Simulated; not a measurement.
Planning a GW calculation on CBrF3 (P2_1/c).

The structure is monoclinic, space group P2_1/c (No. 14). The conventional cell has a = 7.962 Å, b = 5.853 Å, c = 8.146 Å, α = 90.00°, β = 111.72°, γ = 90.00°. Nearest to C lie 3 F at 1.34 Å and 1 Br at 1.95 Å. Nearest to Br lie 1 C at 1.95 Å. Nearest to F lie 1 C at 1.34 Å. Nearest to F lie 1 C at 1.34 Å. Farther neighbours and most contacts between anions are not listed.

```
C Br F
1.0
     7.96160    0.00000    0.00000
     0.00000    5.85330    0.00000
    -3.01486    0.00000    7.56756
C Br F
4 4 12
Direct
  0.80192 0.10878 0.68755
  0.19808 0.60878 0.81245
  0.19808 0.89122 0.31245
  0.80192 0.39122 0.18755
  0.64767 0.88682 0.74166
  0.35233 0.38682 0.75834
  0.35233 0.11318 0.25834
  0.64767 0.61318 0.24166
  0.96201 0.12173 0.82179
  0.03799 0.62173 0.67821
  0.03799 0.87827 0.17821
  0.96201 0.37827 0.32179
  0.72420 0.31561 0.66134
  0.27580 0.81561 0.83866
  0.27580 0.68439 0.33866
  0.72420 0.18439 0.16134
  0.82987 0.04781 0.54138
  0.17013 0.54781 0.95862
  0.17013 0.95219 0.45862
  0.82987 0.45219 0.04138
```

Geometry: measured cell, ions relaxed with PBE. The runs that relaxed it are not among those shown.

Runs so far (start PBE, PAW set soft_1 files, 2×2×2 mesh). Times are wall times on 1 × NVIDIA H100 80GB HBM3 (shared by 6 runs) with 2 threads of AMD EPYC 7R13 (Zen 3), shared host, good to a factor of about two.

| bands summed | cutoff (eV) | gap on the mesh (eV) | time |
| --- | --- | --- | --- |
| 236 | 36 | 9.127 | 14 s |
| 553 | 72 | 9.050 | 23 s |

**Question.** What should the next rung give, with 1116 bands and screening to 120 eV, and where is the limit?

The error falls about as one over the bands when the cutoff rises with them. A line through the two highest rungs given predicts 9.021 eV; the run gave 9.031 eV, close to it. The two highest rungs put the limit near 9.012 eV, the pair below near 8.993 eV; their difference is a rough measure of what is unsettled in bands and cutoff; the mesh is a separate error.

Gaps are over the mesh's points; an edge off the mesh would be missed. Limits: not at the basis limit; no spin-orbit coupling; coarse k mesh.

[Paths, hosts, dates, memory and timing lines, banners, echoed tables and standing remarks are left out of the program output.]

[Logs are printed without paths, hosts, clocks, repeated set-up lines and the standing remarks that a program may print on its own settings, such as how far it seeks lower states.]

[Runs of the session that timed out or met a known fault of the program may be left out.]

[Cells called generated may have been cut or substituted from an entry of the Crystallography Open Database or the Materials Project.]

[Hosts, paths, dates, database ids (printed as entryN), source tags and the programs' standing remarks are cut or masked in the printed files.]
